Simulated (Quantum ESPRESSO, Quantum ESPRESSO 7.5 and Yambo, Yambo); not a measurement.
# Excitons of SiC (Moissanite): kernels and approximations

Aim: the absorption spectrum of SiC (Moissanite) with electron-hole interaction, and what each part of the kernel does.

Main program and level: Quantum ESPRESSO 7.5 and Yambo 5.3.0; PBE and many-body steps on it, plane waves.

### Step 1. Set-up

It takes space group P6_3mc (No. 186, hexagonal). Conventional cell: a = 3.076 Å, b = 3.076 Å, c = 5.048 Å, α = 90.00°, β = 90.00°, γ = 120.00°. Si has 4 C at 1.87 to 1.94 Å nearest. Nearest to C lie 4 Si at 1.87 to 1.94 Å. Farther neighbours are not listed.

The cell and positions come from the Crystallography Open Database and are kept as given unless a step says otherwise.

### Step 2. Empty states on the mesh, 3×3×4 mesh, 101 bands

This step: Quantum ESPRESSO 7.5; DFT, PBE, plane waves, norm-conserving pseudopotentials.

The sums over transitions need many empty states on a uniform mesh; this step solves for them.

pw.in reads:

```
&control
  calculation = 'nscf'
  prefix = 'x'
  outdir = 'o'
  pseudo_dir = 'pseudo'
/
&system
  ibrav = 0
  nat = 4
  ntyp = 2
  ecutwfc = 74.0
  nbnd = 101
  force_symmorphic = .true.
/
&electrons
  conv_thr = 1e-9
  electron_maxstep = 80
  diago_full_acc = .true.
  diago_thr_init = 5e-6
/
ATOMIC_SPECIES
  Si 28.085 Si.upf
  C 12.011 C.upf
CELL_PARAMETERS angstrom
  3.0760000000 0.0000000000 0.0000000000
  -1.5380000000 2.6638941420 0.0000000000
  0.0000000000 0.0000000000 5.0480000000
ATOMIC_POSITIONS crystal
  Si 0.3333333333 0.6666666667 0.0000000000
  Si 0.6666666667 0.3333333333 0.5000000000
  C 0.3333333333 0.6666666667 0.3850000000
  C 0.6666666667 0.3333333333 0.8850000000
K_POINTS automatic
  3 3 4 0 0 0
```

Launch:

```
> OMP_NUM_THREADS=1 mpirun -n 8 pw.x -nk 4 -in pw.in > pw.out
```

The log of the run:

```text
Program PWSCF v.7.5 starts

     This program is part of the open-source Quantum ESPRESSO suite
     for quantum simulation of materials; please cite
         "P. Giannozzi et al., J. Phys.:Condens. Matter 21 395502 (2009);
         "P. Giannozzi et al., J. Phys.:Condens. Matter 29 465901 (2017);
         "P. Giannozzi et al., J. Chem. Phys. 152 154105 (2020);
     in publications or presentations arising from this work. More details at

     Atomic positions and unit cell read from directory:
     o/x.save/

     Message from routine setup:
[...]
k = 0.0000 0.0000-0.3047 (  2978 PWs)   bands (ev):

[...]
82.4668  82.4668  82.4668  82.4668  83.3143  83.3143  84.8447  84.8447
    84.8447  84.8447  88.8167  88.8167  88.8167  88.8167  89.7260  89.7260
    89.7260  89.7260  89.9220  89.9220  92.5568

          k = 0.0000 0.3849 0.0000 (  3004 PWs)   bands (ev):

     [... further k-points ...]

     highest occupied, lowest unoccupied level (ev):     9.8010   12.1304

     XML data file, pseudopotentials, collected wavefunctions

=------------------------------------------------------------------------------=
   JOB DONE.
=------------------------------------------------------------------------------=
```

The job ended after 2.6 s (8 MPI ranks of Intel Xeon 6975P-C (Granite Rapids), shared host; peak memory 0.43 GiB; 19 s of CPU time).

This step gave:

```yaml
gap: 2.329 eV
k_of_the_valence_top: 0, 0, 0
k_of_the_conduction_bottom: 0.3333, 0.3333, 0
least_direct_gap: 4.403 eV
k_points_computed: 10
lowest_point_of_the_top_converged_band_above_the_valence_top: 81.0840 eV
```

On this mesh the gap is 2.329 eV.

The density comes from a self-consistent run that is not shown.

### Step 3. Conversion and set-up

This step: Yambo 5.3.0; conversion and set-up on PBE, plane waves, norm-conserving pseudopotentials.

The states are converted to the many-body program's format and the q mesh is built.

Launch:

```
> (cd o/x.save; p2y > p2y.log; mv SAVE ../..); yambo > setup.log
```

The log of the run:

```text
 Yambo, version 5.3.0

 [02] CORE Variables Setup
 =========================

  [02.01] Unit cells
  ==================

  Cell kind             :  HCP
  Atoms in the cell     :  Si  C
  number of Si atoms    :  2
  number of C  atoms    :  2

  List of atomic masses
  Mass of Si    :  28.08500
  Mass of C     :  12.01100

  List of atomic coordinates    : [cc]
  Si1       : -0.29064E-09   3.3560       0.0000      order 1
  Si2       :  2.906399  1.678010  4.769669  order 2
  C1       : -0.29064E-09   3.3560       3.6726      order 3
[...]
IBZ Q-points                                      :  10
 BZ  Q-points                                      :   36

 K/Q-points units:
 rlu = crystal or reduced units; cc = cartesian coordinates; iku = interal k-units

 Q [ 1]         [rlu]:  0.000000  0.000000  0.000000
 Q [ 2]         [rlu]:  0.000000  0.000000  0.250000
 Q [ 3]         [rlu]:  0.000000  0.000000 -0.500000
[...]
Q [ 8]         [rlu]:  0.333333  0.333333  0.250000
 Q [ 9]         [rlu]:  0.333333  0.333333 -0.500000
 Q [10]         [rlu]: -0.10530E-16 -0.33333      0.25000

  [03.01] X indexes
  =================

   [03.01.01] Sigma indexes
   ========================

 [06] Game Over & Game summary
```

### Step 4. Screening and self-energy, 3×3×4 mesh, 101 bands, screening to 129.3 eV

G0W0 replaces the xc potential by the self-energy, built once from these orbitals. Only a window of levels is corrected, while the sums run over the empty bands that the input names.

This step: G0W0 on PBE, plane waves, norm-conserving pseudopotentials.

gw1.in reads:

```
HF_and_locXC
gw0
dyson
ppa
em1d
rim_cut
RandQpts= 1000000
RandGvec= 1 RL
EXXRLvcs= 74 Ry
VXCRLvcs= 296 Ry
Chimod= "HARTREE"
% BndsRnXp
 1 | 101 |
%
NGsBlkXp= 9.5 Ry
% LongDrXp
 1 | 1 | 1 |
%
% GbndRnge
 1 | 101 |
%
DysSolver= "n"
ExtendOut
PPAPntXp= 27.21138 eV
% QPkrange
 1 | 10 | 3 | 13 |
%
```

Launch:

```
> OMP_NUM_THREADS=1 mpirun -n 8 yambo -F gw1.in -J gw1 -C gw1 > gw1.log
```

The log of the run:

```text
 Yambo, version 5.3.0

 [02] CORE Variables Setup
 =========================

  [... cell, symmetries and grids as in the set-up ...]

  [02.05] Energies & Occupations
  ==============================

  [X] === General ===
  [X] Electronic Temperature                        :  0.000000  0.000000 [eV K]
  [X] Bosonic    Temperature                        :  0.000000  0.000000 [eV K]
  [X] Finite Temperature mode                       : no
  [X] El. density                                   :  0.38681E+24 [cm-3]
[...]
Sx RL components                                 :  3009

   QP @ state[ 1 ] K range                          :   1  10
   QP @ state[ 1 ] b range                          :   3  13
   GF energies kind                                 : Perdew, Burke & Ernzerhof(X)+Perdew, Burke & Ernzerhof(C)
   GF WF`s kind                                     : Perdew, Burke & Ernzerhof(X)+Perdew, Burke & Ernzerhof(C)
   Xs energies kind                                 : Perdew, Burke & Ernzerhof(X)+Perdew, Burke & Ernzerhof(C)
   Xs WF`s kind                                     : Perdew, Burke & Ernzerhof(X)+Perdew, Burke & Ernzerhof(C)

 [11] Game Over & Game summary
```

This step gave:

| Quantity | Value |
| --- | --- |
| G0W0 gap on the mesh | 2.833 eV |
| starting gap on the mesh | 2.329 eV |
| k of the valence top | 0, 0, 0 |
| k of the conduction bottom | 0.3333, 0.3333, 0 |
| least direct G0W0 gap on the computed points | 5.262 eV |

The gap on the mesh goes from 2.33 eV to 2.83 eV, a correction of +0.50 eV.

The gap opens by 0.504 eV; the next steps shift the empty bands rigidly by 0.859 eV, the correction at the start's least direct gap.

### Step 5. Excitons

Optical absorption needs the electron-hole interaction, solved here in a basis of vertical transitions on the mesh.

This step: Bethe-Salpeter equation on PBE with a scissors shift, plane waves, norm-conserving pseudopotentials.

bse3.in reads:

```
optics
bss
bse
em1s
dipoles
rim_cut
RandQpts= 1000000
RandGvec= 1 RL
Chimod= "HARTREE"
BSKmod= "SEX"
BSEmod= "resonant"
BSSmod= "d"
BSENGexx= 30 Ry
BSENGBlk= 6 Ry
% BSEQptR
 1 | 1 |
%
% BSEBands
 3 | 15 |
%
% BEnRange
 0 | 10 | eV
%
% BDmRange
 0.1 | 0.1 | eV
%
BEnSteps= 101
% BLongDir
 1 | 0 | 0 |
%
% BndsRnXs
 1 | 51 |
%
NGsBlkXs= 6 Ry
% LongDrXs
 1 | 1 | 1 |
%
% KfnQP_E
 0.859 | 1.0 | 1.0 |
%
WRbsWF
```

Launch:

```
> OMP_NUM_THREADS=1 mpirun -n 8 yambo -F bse3.in -J bse3 -C bse3 > bse3.log
```

The log of the run:

```text
 Yambo, version 5.3.0

 [02] CORE Variables Setup
 =========================

  [... cell, symmetries and grids as in the set-up ...]

  [02.05] Energies & Occupations
  ==============================

  [X] === General ===
  [X] Electronic Temperature                        :  0.000000  0.000000 [eV K]
  [X] Bosonic    Temperature                        :  0.000000  0.000000 [eV K]
  [X] Finite Temperature mode                       : no
  [X] El. density                                   :  0.38681E+24 [cm-3]
  [X] Fermi Level                                   :  9.800985 [eV]

  [X] === Gaps and Widths ===
  [X] Conduction Band Min                           :  2.329375 [eV]
  [X] Valence Band Max                              :  0.000000 [eV]
  [X] Filled Bands                                  :   8
  [X] Empty Bands                                   :    9  101
  [X] Direct Gap                                    :  4.402923 [eV]
  [X] Direct Gap localized at k                     :   4
  [X] Indirect Gap                                  :  2.329375 [eV]
  [X] Indirect Gap between kpts                     :   1   7
  [X] Last valence band width                       :  4.041689 [eV]
  [X] 1st conduction band width                     :  3.376941 [eV]

 [03] Transferred momenta grid and indexing
 ==========================================

 [BZ sampling] Q-grid is User defined and/or read from the database

 IBZ Q-points                                      :  10
 BZ  Q-points                                      :   36

 K/Q-points units:
 rlu = crystal or reduced units; cc = cartesian coordinates; iku = interal k-units

 Q [ 1]         [rlu]:  0.000000  0.000000  0.000000
 Q [ 2]         [rlu]:  0.000000  0.000000  0.250000
 Q [ 3]         [rlu]:  0.000000  0.000000 -0.500000
 Q [ 4]         [rlu]:  0.10530E-16  0.33333       0.0000
 Q [ 5]         [rlu]:  0.10530E-16  0.33333      0.25000
 Q [ 6]         [rlu]:  0.10530E-16  0.33333     -0.50000
 Q [ 7]         [rlu]:  0.333333  0.333333  0.000000
 Q [ 8]         [rlu]:  0.333333  0.333333  0.250000
 Q [ 9]         [rlu]:  0.333333  0.333333 -0.500000
 Q [10]         [rlu]: -0.10530E-16 -0.33333      0.25000

  [03.01] X + BSE indexes
  =======================

   [03.01.01] Sigma indexes
   ========================

 [04] Coloumb potential Random Integration (RIM)
 ===============================================

  [04.01] RIM initialization
  ==========================

  * Diagonal components only detected *

  8 x (sBL volume)        :  0.197473 [a.u.]
  sBZ random points       :  1000000
  Points outside the sBZ  :   7980387
  RL volume               :  0.888629 [a.u.]
  Integrated volume       :  0.890813 [a.u.]

  [04.02] RIM integrals
  =====================

  Gamma point sphere radius             :  0.105630 [a.u.]
  Points outside the sphere             :   813512
  [Int_sBZ(q=0) 1/q^2]*(Vol_sBZ)^(-1/3) =:  7.220721
                                 should be <:  7.795600

  Summary of Coulomb integrals for non-metallic bands |Q|[au] RIM/Bare

  Q [1] 0.100000E-4 0.926256 * Q [2] 0.164665 0.633513
  Q [3] 0.329330 0.866147 * Q [4] 0.416047 1.148303
  Q [5] 0.447448 1.092121 * Q [10] 0.447448 1.090956
  Q [6] 0.530616 1.026046 * Q [7] 0.720615 1.047175
  Q [8] 0.739189 1.040740 * Q [9] 0.792303 1.027473

 [WARNING] [Xs] User bands 1-51 break level degeneracy

 [WARNING] [BS] User bands 3-15 break level degeneracy

 [05] External/Internal QP corrections
 =====================================

 [QP_apply] Action to be applied: USER defined scissor

  [05.01]  QP corrections report
  ==============================

  [K+QP] === General ===
  [K+QP] Electronic Temperature                     :  0.000000  0.000000 [eV K]
  [K+QP] Bosonic    Temperature                     :  0.000000  0.000000 [eV K]
  [K+QP] Finite Temperature mode                    : no
  [K+QP] El. density                                :  0.38681E+24 [cm-3]
  [K+QP] Fermi Level                                :  0.000000 [eV]

[...]
[K+QP] Direct Gap                                 :  5.261923 [eV]
  [K+QP] Direct Gap localized at k                  :   4
  [K+QP] Indirect Gap                               :  3.188375 [eV]
  [K+QP] Indirect Gap between kpts                  :   1   7
  [K+QP] Last valence band width                    :  4.041689 [eV]
  [K+QP] 1st conduction band width                  :  3.376941 [eV]

  [coarse-grid] Minimum Bare Gap        [ev]:  2.329375
  [coarse-grid] Minimum Gap Correction  [ev]:  0.859000

  Eqp @ K [ 1]
  -15.73099 -12.22853  -8.70144  -1.55748  -1.55748  -0.27503  -0.27503   0.00000
    5.47852   6.87755   7.36798   7.36798   8.40891   9.56251   9.56251  12.19540
  Eqp @ K [ 2]
  -15.42797 -13.20764  -7.22109  -1.57250  -1.39292  -1.39292  -0.48945  -0.48945
    5.75909   7.48759   7.48759   7.70494   8.04143   8.97191   8.97191  11.48230
  Eqp @ K [ 3]
  -14.54334 -14.54333  -4.45987  -4.45986  -0.96621  -0.96621  -0.96620  -0.96620
   6.565316  6.565327  8.033581  8.033581  8.033584  8.033584  9.905682  9.905691
  Eqp @ K [ 4]
[...]
Eqp @ K [ 5]
[...]
Eqp @ K [ 6]
[...]
Eqp @ K [ 7]
[...]
Eqp @ K [ 8]
[...]
Eqp @ K [ 9]
  -10.92047 -10.92046  -7.94237  -7.94237  -5.86115  -5.86114  -1.75336  -1.75335
    5.67745   5.67745   6.83313   6.83314  11.08797  11.08798  12.28754  12.28754
    4.07441   5.09331   6.88272   8.96550   9.20252  10.66254  12.21107  12.49314

 [06] Dipoles
 ============

  [06.01] Setup: observables and procedures
  =========================================

  [WARNING] [x,Vnl] slows the Dipoles computation. To neglect it rename the ns.kb_pp file

  [WARNING] [r,Vnl^pseudo] included in position and velocity dipoles.

  [WARNING] In case H contains other non local terms, these are neglected

 [07] Static Dielectric Matrix
 =============================

 [SLK-Inversion]  Pools        :  2
 [SLK-Inversion]  BLACS grid   :  2  2

 [WR./bse3//ndb.em1s]------------------------------------------------------------
  Brillouin Zone Q/K grids (IBZ/BZ)                :   10   36   10   36
  RL vectors                                       :   3863 [WF]
  Coulomb cutoff potential                         : none
  Electronic Temperature                           :  0.000000 [K]
  Bosonic    Temperature                           :  0.000000 [K]
  Static diel. fun.  energies                      : Perdew, Burke & Ernzerhof(X)+Perdew, Burke & Ernzerhof(C)
  wavefunctions                                    : Perdew, Burke & Ernzerhof(X)+Perdew, Burke & Ernzerhof(C)
  Global Gauge                                     : length
  X matrix size                                    :   73
  X band range                                     :    1   51
  X e/h energy range                               : -1.000000 -1.000000 [eV]
  X Time ordering                                  : T
  X Hxc Kernel                                     : HARTREE
  X Drude frequency                                :  0.000000  0.000000
  X poles                                          :  100.0000 [o/o]
  RL vectors in the sum                            :   3863
  [r,Vnl] included                                 : yes
  Field direction                                  :  0.577350E-5  0.577350E-5  0.577350E-5
  BZ energy Double Grid                            : no
  BZ energy DbGd points                            : 0
  BZ Q point size factor                           : -1.000000
  X Optical Averaged directions                    : none

 [08] Bethe Salpeter Equation driver
 ===================================

  [08.01] Bethe Salpeter Equation @q1
  ===================================

   [08.01.01] Transition pre-analysis @q1
   ======================================

   [08.01.02] Transition Groups build-up @q1
   =========================================

   [BSK] Transition groups (total):   40
   [BSK] Size (resonant):  1512
   [BSK]         (total):  1512
   [BSK] N. of matrices :  1

   [08.01.03] Loading Dipoles @q1
   ==============================

   [08.01.04] Independent Particles properties @q1
   ===============================================

   ==========================================================

   [BSE] Exchange components :   785
   [BSE] Correlation components :    73   403

    [08.01.05.01] Screened interaction header I/O
    =============================================

    [08.01.05.02] Main kernel loop
    ==============================

    [08.01.05.03] Wave-Function Phases
    ==================================

    [BSE] WF phases found       :  60.25641 [o/o]

   [08.01.06] BSE solver(s) @q1
   ============================

   [SLK-Digonalization]  Pools        :  2
   [SLK-Digonalization]  BLACS grid   :  2  2

   [08.01.07] Diago Solver @q1
   ===========================

 [11] Game Over & Game summary
```

Numbers from this step:

```
transitions in the window                                      : 1512
direct gap of the transition levels                            : 5.262 eV
lowest state                                                   : 4.742 eV
first strong exciton (over a fiftieth of the strongest listed) : 4.960 eV
binding of the lowest state below the direct gap               : 0.5201 eV
Coulomb term of one mesh cell                                  : 0.3931 eV
```

The binding is 1.3 times the screened Coulomb term of one mesh cell (0.39 eV), so it is not shown settled.

The lowest state lies at 4.742 eV, 0.520 eV under the direct gap.

Lines within 3 meV are set at the lowest of them, and the highest group, which the list may cut short, is left out. Exciton lines, with heights relative to the strongest:

```
position (eV)  lines merged  strength, relative
        4.742             2                 0.0
        4.758             1                 0.0
        4.960             2                 9.5
        4.970             1                 0.0
        5.143             2                  10
        5.179             1                 0.0
        5.226             1                 0.0
        5.245             2                 0.0
        5.274             1                 0.0
        5.280             2                 100
        5.299             1                 0.0
        5.304             2                 0.8
        5.309             1                 0.0
        5.317             2                 0.0
        5.330             1                 0.0
        5.355             1                 1.2
```

Field along x; broadening 0.1 eV; transition window only. Limits: finite bands, cutoff and mesh; coarse k mesh; exciton not shown settled in the k mesh. Table of ε₂ by photon energy; read off at these points:

```
photon energy (eV)     BSE  no electron-hole interaction
              0.00  0.0753                        0.0537
              0.30  0.0831                        0.0584
              0.50  0.0889                        0.0618
              0.80  0.0990                        0.0675
              1.10   0.111                        0.0741
              1.40   0.125                        0.0818
              1.60   0.136                        0.0876
              1.90   0.156                        0.0975
              2.20   0.180                         0.109
              2.40   0.200                         0.118
              2.70   0.236                         0.135
              3.00   0.284                         0.154
              3.20   0.325                         0.170
              3.50   0.405                         0.200
              3.80   0.521                         0.238
              4.10   0.699                         0.289
              4.30   0.880                         0.334
              4.60    1.35                         0.428
              4.90    2.61                         0.584
              5.10    4.89                         0.772
              5.40    16.9                          1.69
              5.70    18.3                          5.14
              5.90    78.2                          2.42
              6.00     174                          2.46
              6.20    50.2                          3.51
              6.50    20.9                          12.0
              6.80    19.2                          40.8
              7.00    11.1                          79.5
              7.30    5.20                          46.0
              7.60    4.91                          15.4
              7.80    10.1                          7.18
              8.10    18.5                          14.5
              8.40    14.1                          19.3
              8.60    6.03                          14.3
              8.90    4.16                          21.9
              9.20    4.65                          11.8
              9.50    5.07                          13.3
              9.70    4.57                          6.48
             10.00    2.63                          6.34
```

The program warns that the window of bands cuts a degenerate level, which breaks the symmetry of states and spectrum.

(Continued in part 2 of 4.)

[Paths, hosts, dates, memory and timing lines, banners, echoed tables and standing remarks are left out of the program output.]

[Logs are printed without paths, hosts, clocks, repeated set-up lines and the standing remarks that a program may print on its own settings, such as how far it seeks lower states.]

[Runs of the session that timed out or met a known fault of the program may be left out.]

[Hosts, paths, dates, database ids (printed as entryN), source tags and the programs' standing remarks are cut or masked in the printed files.]
